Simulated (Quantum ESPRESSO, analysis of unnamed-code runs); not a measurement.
Entries from a set of simulations; values are calculated unless marked as measured.

**Vibrations at H_i in Al2ZnS4 (Fd-3m) from displaced atoms (Quantum ESPRESSO)**

The cell holds 57 atoms: 16 Al, 8 Zn, 32 S and 1 H. Its edges and angles: a = 9.972 Å, b = 9.972 Å, c = 9.972 Å, α = 90.0°, β = 90.0°, γ = 90.0°. It derives from Al2ZnS4. Nearest the centre at fractional (0.317, 0.683, 0.683): H57 at 0.04 Å, S26 at 1.35 Å, Zn18 at 2.13 Å, S34 at 2.96 Å, S50 at 2.97 Å, S54 at 2.97 Å, Al12 at 3.30 Å, Al6 at 3.30 Å. The cell carries charge +1.

- method: Quantum ESPRESSO plane-wave DFT, PBEsol, GBRV 1.5 PBEsol potentials; relaxation of all atoms of a defect supercell at fixed charge in a uniform background (and 2 further levels or steps)
- program: Quantum ESPRESSO 7.5 and analysis of the unnamed code runs 0.2.0
- settings of one run: cutoff 612.256 eV, 208 bands, valence H: 1.0, Zn: 20.0, S: 6.0, Al: 3.0 e, potential kinds H: us, Zn: us, S: us, Al: us
- cost: 37 runs, 54 min in all on 4 MPI ranks of Arm Neoverse V2, shared host (the runs of this entry)
- notes: The cell carries charge +1 in a uniform background. The program’s warnings: negative rho. Limits: harmonic modes at zero temperature, one cell at the zone centre, and PBEsol’s own bond lengths, which move frequencies by a few per cent; hydrogen in a bridge or a short hydrogen bond is strongly anharmonic, and modes on the outer displaced atoms depend on the cut.
- atoms displaced: 6
- highest modes: 2579, 380 (2 modes), 371, 314 cm⁻¹
- highest mode lies on: H57, share 0.97

The highest mode lies at 2579 cm⁻¹, with a share of 0.97 on H57. In the relaxed cell the nearest neighbours of H57 are S26 at 1.36 Å, Zn18 at 2.12 Å and S50 at 2.94 Å.

[Hosts, paths, dates, database ids (printed as entryN), source tags and the programs' standing remarks are cut or masked in the printed files.]
